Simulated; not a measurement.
# AlN (P6_3mc): V_N, q = +2

Wanted: the geometry of V_N at charge +2 in AlN (P6_3mc), and the states that it brings. We take a cell of 72 host atoms with 1 N taken out.

Method: plane-wave PAW DFT, r2SCAN; relaxation and single points of a defect supercell at fixed charge in a uniform background.

### 1. The starting structure

The cell holds 71 atoms: 36 Al and 35 N. Cell: a = 9.320 Å, b = 9.320 Å, c = 9.956 Å, α = 90.0°, β = 90.0°, γ = 120.0°. It derives from AlN (space group P6_3mc). Nearest the centre at fractional (0.556, 0.444, 0.440): Al26 at 1.89 Å, Al57 at 1.89 Å, Al34 at 1.89 Å, Al33 at 1.90 Å, N32 at 3.07 Å, N63 at 3.07 Å, N39 at 3.07 Å, N28 at 3.07 Å. The cell carries charge +2.

As a file:

```xyz
71
Lattice="9.3196 0.0000 0.0000 -4.6598 8.0710 0.0000 0.0000 0.0000 9.9565" Properties=species:S:1:pos:R:3 pbc="T T T"
Al    1.5533    0.8968    2.4852
Al    0.0000    1.7936    4.9743
N     1.5533    0.8968    4.3848
N     0.0000    1.7936    1.8957
Al    1.5533    0.8968    7.4634
Al    0.0000    1.7936    9.9525
N     1.5533    0.8968    9.3631
N     0.0000    1.7936    6.8739
Al    0.0000    3.5871    2.4852
Al   -1.5533    4.4839    4.9743
N     0.0000    3.5871    4.3848
N    -1.5533    4.4839    1.8957
Al    0.0000    3.5871    7.4634
Al   -1.5533    4.4839    9.9525
N     0.0000    3.5871    9.3631
N    -1.5533    4.4839    6.8739
Al   -1.5533    6.2774    2.4852
Al   -3.1065    7.1742    4.9743
N    -1.5533    6.2774    4.3848
N    -3.1065    7.1742    1.8957
Al   -1.5533    6.2774    7.4634
Al   -3.1065    7.1742    9.9525
N    -1.5533    6.2774    9.3631
N    -3.1065    7.1742    6.8739
Al    4.6598    0.8968    2.4852
Al    3.1065    1.7936    4.9743
N     4.6598    0.8968    4.3848
N     3.1065    1.7936    1.8957
Al    4.6598    0.8968    7.4634
Al    3.1065    1.7936    9.9525
N     4.6598    0.8968    9.3631
N     3.1065    1.7936    6.8739
Al    3.1065    3.5871    2.4852
Al    1.5533    4.4839    4.9743
N     1.5533    4.4839    1.8957
Al    3.1065    3.5871    7.4634
Al    1.5533    4.4839    9.9525
N     3.1065    3.5871    9.3631
N     1.5533    4.4839    6.8739
Al    1.5533    6.2774    2.4852
Al    0.0000    7.1742    4.9743
N     1.5533    6.2774    4.3848
N     0.0000    7.1742    1.8957
Al    1.5533    6.2774    7.4634
Al    0.0000    7.1742    9.9525
N     1.5533    6.2774    9.3631
N     0.0000    7.1742    6.8739
Al    7.7663    0.8968    2.4852
Al    6.2130    1.7936    4.9743
N     7.7663    0.8968    4.3848
N     6.2130    1.7936    1.8957
Al    7.7663    0.8968    7.4634
Al    6.2130    1.7936    9.9525
N     7.7663    0.8968    9.3631
N     6.2130    1.7936    6.8739
Al    6.2130    3.5871    2.4852
Al    4.6598    4.4839    4.9743
N     6.2130    3.5871    4.3848
N     4.6598    4.4839    1.8957
Al    6.2130    3.5871    7.4634
Al    4.6598    4.4839    9.9525
N     6.2130    3.5871    9.3631
N     4.6598    4.4839    6.8739
Al    4.6598    6.2774    2.4852
Al    3.1065    7.1742    4.9743
N     4.6598    6.2774    4.3848
N     3.1065    7.1742    1.8957
Al    4.6598    6.2774    7.4634
Al    3.1065    7.1742    9.9525
N     4.6598    6.2774    9.3631
N     3.1065    7.1742    6.8739
```

Known beforehand: the electronic dielectric constant, (4.49, 4.49, 4.72), and the static one, (8.15, 8.15, 9.65), computed on the host (DFPT, PBEsol, on the r2SCAN cell), and a cell off the functional's own equilibrium shifts the ionic part.

The cell's shortest repeat is 9.3 Å.

The run is spin-polarised, with the moment locked to 1 μB.

### 2. Geometry, r2SCAN

Random displacements of about 0.05 Å break the site symmetry at the start, so that the relaxation can reach a distorted minimum if there is one. Forces are taken at one point at (¼, ¼, ¼). The cell holds 2 electrons fewer than the neutral one, with a uniform background that keeps it neutral on the whole. The electron count is odd, so at least one spin is unpaired; this run locks the moment at 1 μB.

Contents of qp2_M1.relax/input.yaml:

```yaml
crystal:
  lattice:
    - [9.31956554, 9.0e-08, 0.0]
    - [-4.65978284, 8.07098046, 0.0]
    - [0.0, 0.0, 9.95647772]
  atoms:
    - { symbol: Al, position: [0.22222222, 0.11111111, 0.24960167] }
    - { symbol: Al, position: [0.11111111, 0.22222222, 0.49960167] }
    - { symbol: "N", position: [0.22222222, 0.11111111, 0.44039833] }
    - { symbol: "N", position: [0.11111111, 0.22222222, 0.19039833] }
    - { symbol: Al, position: [0.22222222, 0.11111111, 0.74960167] }
    - { symbol: Al, position: [0.11111111, 0.22222222, 0.99960167] }
    - { symbol: "N", position: [0.22222222, 0.11111111, 0.94039833] }
    - { symbol: "N", position: [0.11111111, 0.22222222, 0.69039833] }
    - { symbol: Al, position: [0.22222222, 0.44444444, 0.24960167] }
    - { symbol: Al, position: [0.11111111, 0.55555556, 0.49960167] }
    - { symbol: "N", position: [0.22222222, 0.44444444, 0.44039833] }
    - { symbol: "N", position: [0.11111111, 0.55555556, 0.19039833] }
    - { symbol: Al, position: [0.22222222, 0.44444444, 0.74960167] }
    - { symbol: Al, position: [0.11111111, 0.55555556, 0.99960167] }
    - { symbol: "N", position: [0.22222222, 0.44444444, 0.94039833] }
    - { symbol: "N", position: [0.11111111, 0.55555556, 0.69039833] }
    - { symbol: Al, position: [0.22222222, 0.77777778, 0.24960167] }
    - { symbol: Al, position: [0.11111111, 0.88888889, 0.49960167] }
    - { symbol: "N", position: [0.22222222, 0.77777778, 0.44039833] }
    - { symbol: "N", position: [0.11111111, 0.88888889, 0.19039833] }
    - { symbol: Al, position: [0.22222222, 0.77777778, 0.74960167] }
    - { symbol: Al, position: [0.11111111, 0.88888889, 0.99960167] }
    - { symbol: "N", position: [0.22222222, 0.77777778, 0.94039833] }
    - { symbol: "N", position: [0.11111111, 0.88888889, 0.69039833] }
    - { symbol: Al, position: [0.55555556, 0.11111111, 0.24960167] }
    - { symbol: Al, position: [0.44444444, 0.22222222, 0.49960167] }
    - { symbol: "N", position: [0.55555556, 0.11111111, 0.44039833] }
    - { symbol: "N", position: [0.44444444, 0.22222222, 0.19039833] }
    - { symbol: Al, position: [0.55555556, 0.11111111, 0.74960167] }
    - { symbol: Al, position: [0.44444444, 0.22222222, 0.99960167] }
    - { symbol: "N", position: [0.55555556, 0.11111111, 0.94039833] }
    - { symbol: "N", position: [0.44444444, 0.22222222, 0.69039833] }
    - { symbol: Al, position: [0.55555556, 0.44444444, 0.24960167] }
    - { symbol: Al, position: [0.44444444, 0.55555556, 0.49960167] }
    - { symbol: "N", position: [0.44444444, 0.55555556, 0.19039833] }
    - { symbol: Al, position: [0.55555556, 0.44444444, 0.74960167] }
    - { symbol: Al, position: [0.44444444, 0.55555556, 0.99960167] }
    - { symbol: "N", position: [0.55555556, 0.44444444, 0.94039833] }
    - { symbol: "N", position: [0.44444444, 0.55555556, 0.69039833] }
    - { symbol: Al, position: [0.55555556, 0.77777778, 0.24960167] }
    - { symbol: Al, position: [0.44444444, 0.88888889, 0.49960167] }
    - { symbol: "N", position: [0.55555556, 0.77777778, 0.44039833] }
    - { symbol: "N", position: [0.44444444, 0.88888889, 0.19039833] }
    - { symbol: Al, position: [0.55555556, 0.77777778, 0.74960167] }
    - { symbol: Al, position: [0.44444444, 0.88888889, 0.99960167] }
    - { symbol: "N", position: [0.55555556, 0.77777778, 0.94039833] }
    - { symbol: "N", position: [0.44444444, 0.88888889, 0.69039833] }
    - { symbol: Al, position: [0.88888889, 0.11111111, 0.24960167] }
    - { symbol: Al, position: [0.77777778, 0.22222222, 0.49960167] }
    - { symbol: "N", position: [0.88888889, 0.11111111, 0.44039833] }
    - { symbol: "N", position: [0.77777778, 0.22222222, 0.19039833] }
    - { symbol: Al, position: [0.88888889, 0.11111111, 0.74960167] }
    - { symbol: Al, position: [0.77777778, 0.22222222, 0.99960167] }
    - { symbol: "N", position: [0.88888889, 0.11111111, 0.94039833] }
    - { symbol: "N", position: [0.77777778, 0.22222222, 0.69039833] }
    - { symbol: Al, position: [0.88888889, 0.44444444, 0.24960167] }
    - { symbol: Al, position: [0.77777778, 0.55555556, 0.49960167] }
    - { symbol: "N", position: [0.88888889, 0.44444444, 0.44039833] }
    - { symbol: "N", position: [0.77777778, 0.55555556, 0.19039833] }
    - { symbol: Al, position: [0.88888889, 0.44444444, 0.74960167] }
    - { symbol: Al, position: [0.77777778, 0.55555556, 0.99960167] }
    - { symbol: "N", position: [0.88888889, 0.44444444, 0.94039833] }
    - { symbol: "N", position: [0.77777778, 0.55555556, 0.69039833] }
    - { symbol: Al, position: [0.88888889, 0.77777778, 0.24960167] }
    - { symbol: Al, position: [0.77777778, 0.88888889, 0.49960167] }
    - { symbol: "N", position: [0.88888889, 0.77777778, 0.44039833] }
    - { symbol: "N", position: [0.77777778, 0.88888889, 0.19039833] }
    - { symbol: Al, position: [0.88888889, 0.77777778, 0.74960167] }
    - { symbol: Al, position: [0.77777778, 0.88888889, 0.99960167] }
    - { symbol: "N", position: [0.88888889, 0.77777778, 0.94039833] }
    - { symbol: "N", position: [0.77777778, 0.88888889, 0.69039833] }
  host:
    repeats: [3, 3, 2]
    atoms:
      - { symbol: Al, position: [0.66666667, 0.33333333, 0.49920333] }
      - { symbol: Al, position: [0.33333333, 0.66666667, 0.99920333] }
      - { symbol: "N", position: [0.66666667, 0.33333333, 0.88079667] }
      - { symbol: "N", position: [0.33333333, 0.66666667, 0.38079667] }
total_charge: 2
basis:
  ecutwfc: 500
  xc_grid: 2
hamiltonian:
  xc: r2scan
  pseudopotentials: { kind: paw, paw: { folder: soft_1 } }
kpoints:
  mp_grid: { grid: [1, 1, 1], shift: [0.25, 0.25, 0.25] }
magnetization:
  spin_polarized: true
  initial_magnetization: 1
  spin_locking: { lock_magnetization: hard }
scf:
  occupations: { method: fixed }
  max_iter: 60
output:
  forces: true
  charged_corrections:
    epsilon: [4.49, 4.49, 4.72]
    static_epsilon: [8.15, 8.15, 9.65]
    defect_position: [0.555556, 0.444444, 0.440398]
relax:
  f_tol: 0.02
  max_steps: 80
  random_displacement: { amplitude: 0.05, seed: 6719 }
checkpoint:
  write: "../qp2_M1.relax.run"
  compress: false
  write_wavefunctions: true
  write_every: 100000
```

The run is started by

```
$ dft run input.yaml --threads 4 --pin off --max-ram 7536MiB --backend cpu --events-out ev --progress --plain --runs-dir out
```

Numbers of over 12 decimals in the logs are rounded to 6 here.

Output:

```text
[... repeated set-up lines and file paths are left out, and long positions are rounded to six places ...]
Warning: This run holds its total moment fixed (magnetization.spin_locking.lock_magnetization: hard) and mixes its density by anderson or broyden (scf.mixing.algorithm, typed or taken by auto). [...]
Engine: dft, x86_64-unknown-linux-gnu
Pseudopotentials: kind: paw
Pseudopotential: Al, paw, valence charge 3, recommended cutoff 500 eV (meta_gga), soft_1/Al.paw
Pseudopotential: N, paw, valence charge 5, recommended cutoff 500 eV (meta_gga), soft_1/N.paw
Functional definition: r2SCAN
  parameter k0 = 0.174
  parameter k1 = 0.065
  parameter a1 = 4.9479
  exchange = r2scan_x(k0 = k0, k1 = k1, a1 = a1)
  correlation = r2scan_c
Crystal: 71 atoms, lattice volume = 748.907 Å³
Basis set: ecut = 500 eV, 18913 PW (Γ), exchange–correlation on 144×144×150 points (8 copies of the dense FFT grid, shifted against one another)
Bands: 212, of which v1, the nominal top of the filled ones, is band 141 counted from 1 (140 counted from 0)
Symmetry: 1 space group operations
k-points: 1
Non-local potential: Al, projectors of the file, l = 0: 2, l = 1: 2, l = 2: 1
Non-local potential: N, projectors of the file, l = 0: 2, l = 1: 2, l = 2: 1
PAW form: soft (Blöchl's): semilocal exchange-correlation on the pseudo side does not see the compensation charge
PAW frozen core: Al, regenerated for the run's functional (the file was generated under x = pbe(κ = 0.804, μ = 0.219515), c = pbe(β = 0.066725))
PAW frozen core: N, regenerated for the run's functional (the file was generated under x = pbe(κ = 0.804, μ = 0.219515), c = pbe(β = 0.066725))
PAW one-centre angular grid: Al, 302 points (default); XC on 160 Gauss nodes
PAW one-centre angular grid: N, 302 points (default); XC on 160 Gauss nodes
Initial density: superposition of atomic densities (chi_scale 0.1, normalization cell, long waves kept (reshape's long-wave potential 0.20 eV rms))
Starting moments: Σ|m| = 1 μB on 71 of 71 sites
Initial wavefunctions: pseudopotential atomic-orbital guess
Functional: x = r2scan, c = r2scan; τ floored in thin density (d = 2e-4 eV/Å³)
SCF iter   1: F=—  HF=-33093.885744 eV  |F-HF|=—  |Δ(HF+E_count)|=         —  Δρ=7.12e-2 (↑7.04e-2 ↓7.12e-2)  dr2=1.91e2  dr2_τ=5.06e0  dr2_m=6.26e-2  M=1.000 μB ∫|m|=1.011 μB  β_m=1.20  ethr=3.10e-3  ⟨swp⟩=4.0  Hψ=1326  notcnv=0  defer=136
preconditioner: auto → Resta (q_TF=auto, 2.317 Å⁻¹)  ε∞=3.3  [insulator: Δε(μ)=2.334 eV  Ē_g=15.147 eV  n_scr=144 (ndim 8)  ℏωp=22.7 eV  f_vac=0.000  ε∞_Penn≈3.3]
spin=Collinear: Resta preconditioning applied to the charge; magnetization (m = ρ↑ − ρ↓) channel mixes plain (no charge-response kernel on spin).
SCF iter   2: F=—  HF=-33054.903183 eV  |F-HF|=—  |Δ(HF+E_count)|=    3.90e1  Δρ=3.56e-2 (↑3.56e-2 ↓3.53e-2)  dr2=4.94e1  dr2_τ=4.31e-1  dr2_m=1.78e-3  M=1.000 μB ∫|m|=1.077 μB  β_m=1.20  ethr=3.10e-3  ⟨swp⟩=3.0  Hψ=735  notcnv=0  defer=137  κ⁻¹=1.0e0(r=1)
SCF iter   3: F=—  HF=-33049.324131 eV  |F-HF|=—  |Δ(HF+E_count)|=    5.58e0  Δρ=1.77e-2 (↑1.77e-2 ↓1.77e-2)  dr2=5.76e0  dr2_τ=6.15e-2  dr2_m=1.75e-3  M=1.000 μB ∫|m|=1.125 μB  β_m=1.20  ethr=3.10e-3  ⟨swp⟩=3.0  Hψ=660  notcnv=0  defer=136  κ⁻¹=5.8e-2(r=2)
SCF iter   4: F=—  HF=-33049.902435 eV  |F-HF|=—  |Δ(HF+E_count)|=   5.78e-1  Δρ=1.21e-2 (↑1.19e-2 ↓1.21e-2)  dr2=2.24e0  dr2_τ=3.12e-2  dr2_m=2.32e-3  M=1.000 μB ∫|m|=1.146 μB  β_m=1.20  ethr=2.05e-3  ⟨swp⟩=2.0  Hψ=446  notcnv=0  defer=137  κ⁻¹=5.5e-3(r=3)
SCF iter   5: F=—  HF=-33050.209690 eV  |F-HF|=—  |Δ(HF+E_count)|=   3.07e-1  Δρ=4.53e-3 (↑1.86e-3 ↓4.53e-3)  dr2=8.06e-1  dr2_τ=2.24e-3  dr2_m=2.00e-2  M=1.000 μB ∫|m|=1.252 μB  β_m=1.20  ethr=7.96e-4  ⟨swp⟩=2.5  Hψ=510  notcnv=0  defer=136  κ⁻¹=3.3e-4(r=4)
SCF iter   6: F=—  HF=-33050.117607 eV  |F-HF|=—  |Δ(HF+E_count)|=   9.21e-2  Δρ=4.75e-3 (↑1.87e-3 ↓4.75e-3)  dr2=7.47e-1  dr2_τ=3.64e-3  dr2_m=2.99e-2  M=1.000 μB ∫|m|=1.300 μB  β_m=1.20  ethr=2.87e-4  ⟨swp⟩=2.5  Hψ=581  notcnv=0  defer=139  κ⁻¹=7.6e-5(r=5)
SCF iter   7: F=—  HF=-33050.119265 eV  |F-HF|=—  |Δ(HF+E_count)|=   1.66e-3  Δρ=4.91e-3 (↑1.86e-3 ↓4.91e-3)  dr2=7.95e-1  dr2_τ=3.82e-3  dr2_m=3.23e-2  M=1.000 μB ∫|m|=1.302 μB  β_m=1.20  ethr=2.66e-4  ⟨swp⟩=1.0  Hψ=365  notcnv=0  defer=136  κ⁻¹=3.7e-6(r=6)
SCF iter   8: F=—  HF=-33050.088824 eV  |F-HF|=—  |Δ(HF+E_count)|=   3.04e-2  Δρ=3.74e-3 (↑1.19e-3 ↓3.74e-3)  dr2=3.69e-1  dr2_τ=1.87e-3  dr2_m=2.35e-2  M=1.000 μB ∫|m|=1.246 μB  β_m=1.20  ethr=2.66e-4  ⟨swp⟩=2.5  Hψ=505  notcnv=0  defer=139  κ⁻¹=1.0e-6(r=7)
SCF iter   9: F=—  HF=-33050.107011 eV  |F-HF|=—  |Δ(HF+E_count)|=   1.82e-2  Δρ=4.98e-3 (↑7.37e-4 ↓4.98e-3)  dr2=7.20e-1  dr2_τ=3.30e-3  dr2_m=4.23e-2  M=1.000 μB ∫|m|=1.261 μB  β_m=1.20  ethr=1.31e-4  ⟨swp⟩=2.0  Hψ=579  notcnv=0  defer=139  κ⁻¹=3.1e-7(r=8)
SCF iter  10: F=—  HF=-33050.086780 eV  |F-HF|=—  |Δ(HF+E_count)|=   2.02e-2  Δρ=6.86e-3 (↑5.31e-4 ↓6.86e-3)  dr2=1.33e0  dr2_τ=1.21e-2  dr2_m=8.38e-2  M=1.000 μB ∫|m|=1.350 μB  β_m=1.20  ethr=1.31e-4  ⟨swp⟩=3.0  Hψ=511  notcnv=0  defer=139  κ⁻¹=5.0e-7(r=8)
[...]
relax step   9: F+E_penalty+E_count = -33053.57666256 eV  Δ(F+E_penalty+E_count) = -7.841e-8 eV  max|allowed force component| = 4.057e-3 eV/Å  Δτ_max = 0.0000 Å  (3 SCF iters, accepted)
NSCF: frozen V_eff on 1 k-points
the band table was solved once a step of the walk had ended and its energy, with any forces and stress, was formed, with the checks that follow a solve (2335 applications of the Hamiltonian). They found nothing against the state; [...]
iter 1 solved again at ethr=4.21e-12 eV; its pass at ethr=3.10e-3 eV (dr2=1.18e-8 eV) is discarded
SCF iter   1: F=—  HF=-33053.576663 eV  |F-HF|=—  |Δ(HF+E_count)|=         —  Δρ=6.12e-7 (↑6.12e-7 ↓6.06e-7)  dr2=1.18e-8  dr2_τ=1.61e-10  dr2_m=9.27e-11  M=1.000 μB ∫|m|=1.102 μB  β_m=1.20  ethr=4.21e-12  ⟨swp⟩=1.0  Hψ=1178  notcnv=0
SCF iter   2: F=-33053.576663 eV  HF=-33053.576663 eV  |F-HF|=2.04e-9  |Δ(HF+E_count)|=   2.23e-9  Δρ=4.55e-7 (↑4.55e-7 ↓4.53e-7)  dr2=6.72e-9  dr2_τ=3.86e-11  dr2_m=3.45e-12  M=1.000 μB ∫|m|=1.102 μB  ethr=4.20e-12  ⟨swp⟩=2.0  Hψ=713  notcnv=0
SCF 10 converged in 2 iterations: F = -33053.576663 eV  dr2 = 6.72e-9
NSCF: frozen V_eff on 1 k-points
the band table was solved once a step of the walk had ended and its energy, with any forces and stress, was formed, with the checks that follow a solve (1520 applications of the Hamiltonian). They found nothing against the state; [...]
SCF converged after 2 iterations
Stability not checked: this state was not tested for a lower state beside it, because the mixer in use, unlike msr1, does not test its closes by its own steps (another_mixer; see scf.mixing.algorithm and scf.lower_state_search)
Magnetization: 1.0000 μB (141.0000 up, 140.0000 down)
Absolute magnetization: 1.1058 μB (∫|ρ↑−ρ↓|, with the PAW one-centre terms)
Spin contamination: 0.0037 ħ² per cell (⟨S²⟩ above its minimum at these occupations)
Per-site moments (μB) at R_I (Å): [(-9.245465698650926e-5, 0.772522), (9.38093038498145e-6, 0.776486), (0.029769, 0.757213), [... 68 left out ...]
Free energy (F): -33053.576663 eV
Harris-Foulkes:  -33053.576663 eV  (|F-HF|=2.04e-9)
Internal energy: -33053.576663 eV  (E = F + TS)
E sigma→0 (E₀):  -33053.576663 eV
Fermi energy:    7.335059 (↑ 7.335059, ↓ 6.571315) eV
--- Per-component energies (eV) ---
  E_band       = 370.580698
  E_kinetic    = 5518.926936
  E_local      = -7741.179991  (includes V_loc(G=0)·N_el)
  E_nonlocal   = 1532.976973
  E_hartree    = 2917.052526
  E_xc         = -3387.175368
  E_vxc        = -4132.074867  (∫ρ·V_xc dr)
  E_paw        = -21647.417558  (= ΣΔE_a)
  E_vpaw       = -862.482565  (= ΣTr[D̂ρ^β])
  E_aug_tail   = 0.000444  (compensation charges beyond the density's cutoff)
  E_vtau       = 220.308390  (kinetic-family band-sum trace: ∫τ·v_τ [+ j·A + Jᵃ·Aᵃ] dr)
  E_ewald      = -10243.561965
  E_core_change = -3.198660  (= ΣΔE_core)
  E_smearing   = -0.000000  (= −TS)
  E_closure    = 0.000000  (closes the sum)
  E_deformation_potential = 34.190265  (in the stress; not in F)
  Σ components = -33053.576663   (vs F -33053.576663, Δ=0.00e0)
--- Forces (eV/Å), atoms counted from 1 ---
  atom   1  Al     0.00069633     0.00205973     0.00002086
  atom   2  Al    -0.00035705    -0.00032554    -0.00083821
  [... 23 atoms left out ...]
  atom  26  Al     0.00038630    -0.00069090    -0.00036684
  [... 1 atom left out ...]
  atom  28  N     -0.00001757     0.00087456     0.00154932
  [... 3 atoms left out ...]
  atom  32  N     -0.00011697     0.00014846     0.00015094
  atom  33  Al    -0.00026796    -0.00043367    -0.00398262
  atom  34  Al    -0.00186879     0.00102031     0.00064679
  atom  35  N      0.00117794    -0.00049120     0.00075829
  [... 3 atoms left out ...]
  atom  39  N      0.00064827    -0.00084804    -0.00044484
  [... 17 atoms left out ...]
  atom  57  Al     0.00258149     0.00140494     0.00164664
  [... 1 atom left out ...]
  atom  59  N     -0.00071669    -0.00053504     0.00059237
  [... 3 atoms left out ...]
  atom  63  N     -0.00117633    -0.00061494    -0.00072064
  [... 8 atoms left out ...]
  max |Σ_I F_I| component: 4.91e-3 eV/Å
--- Charged-cell corrections in eV (Makov–Payne, q = +2.000 e, ε = [8.150, 8.150, 9.650]) ---
  F (periodic)     = -33053.576663  (uncorrected; the corrections below are reported, never added to it)
  E_corr1          = +1.051110  (monopole, q²α_M/2ε̄L, of the cell on which ε is isotropic)
  F Makov-Payne    = -33052.525553  (F + E_corr1; no measured alignment; for a localised charge, not one spread in a band: unchecked)
  no potential alignment in this run, which stands beside a crystal: run the host's input off dft write-host-input, and read the two finished runs by dft place-levels (neither reads a slab, a wire or a sheet, whose cell leaves a vacuum)
--- Band table (eV) ---
  k-point 0 ↑: bands = ["-8.8519", "-8.5784", "-8.5191", "-8.3985", [... 204 left out ...] "17.6215", "17.6550", "17.6711", "17.7310"]
  k-point 0 ↓: bands = ["-8.8350", "-8.5583", "-8.5055", "-8.3792", [... 204 left out ...] "17.6262", "17.6606", "17.6770", "17.7404"]
--- Relaxed structure (9 steps of the walk, 9 accepted, 0 SCFs on fresh bases) ---
  F+E_penalty+E_count = -33053.57666256 eV   max|allowed force component| = 4.057e-3 eV/Å
  atoms:
    - { symbol: Al, position: [0.220792, 0.110984, 0.248240] }
    - { symbol: Al, position: [0.109797, 0.221751, 0.500507] }
    [... 23 atoms left out ...]
    - { symbol: Al, position: [0.433479, 0.200549, 0.506633] }
    [... 1 atom left out ...]
    - { symbol: N, position: [0.443564, 0.220231, 0.189792] }
    [... 3 atoms left out ...]
    - { symbol: N, position: [0.445164, 0.223461, 0.691291] }
    - { symbol: Al, position: [0.555736, 0.444843, 0.209176] }
    - { symbol: Al, position: [0.433840, 0.566749, 0.506708] }
    - { symbol: N, position: [0.443617, 0.556904, 0.189590] }
    [... 3 atoms left out ...]
    - { symbol: N, position: [0.445250, 0.555350, 0.691453] }
    [... 17 atoms left out ...]
    - { symbol: Al, position: [0.799948, 0.567044, 0.506614] }
    [... 1 atom left out ...]
    - { symbol: N, position: [0.780341, 0.557023, 0.189798] }
    [... 3 atoms left out ...]
    - { symbol: N, position: [0.777111, 0.555377, 0.691307] }
    [... 8 atoms left out ...]
```

Wall time 6.3 min (4 threads of Intel Xeon Platinum 8259CL at 2.50GHz (Skylake/Cascade Lake), shared host); peak memory 2.7 GiB; 22 min of CPU time.

(Continued in part 2 of 2.)

[Logs are printed without paths, hosts, clocks, repeated set-up lines and the standing remarks that a program may print on its own settings, such as how far it seeks lower states.]

[Hosts, paths, dates, database ids (printed as entryN), source tags and the programs' standing remarks are cut or masked in the printed files.]

[A defect's name tells the site on which it was built; relaxed atoms can leave that site.]

[For some hosts the program warned that the k-mesh of the response run may be too coarse for force constants and the static dielectric constant; such warnings are not shown here.]
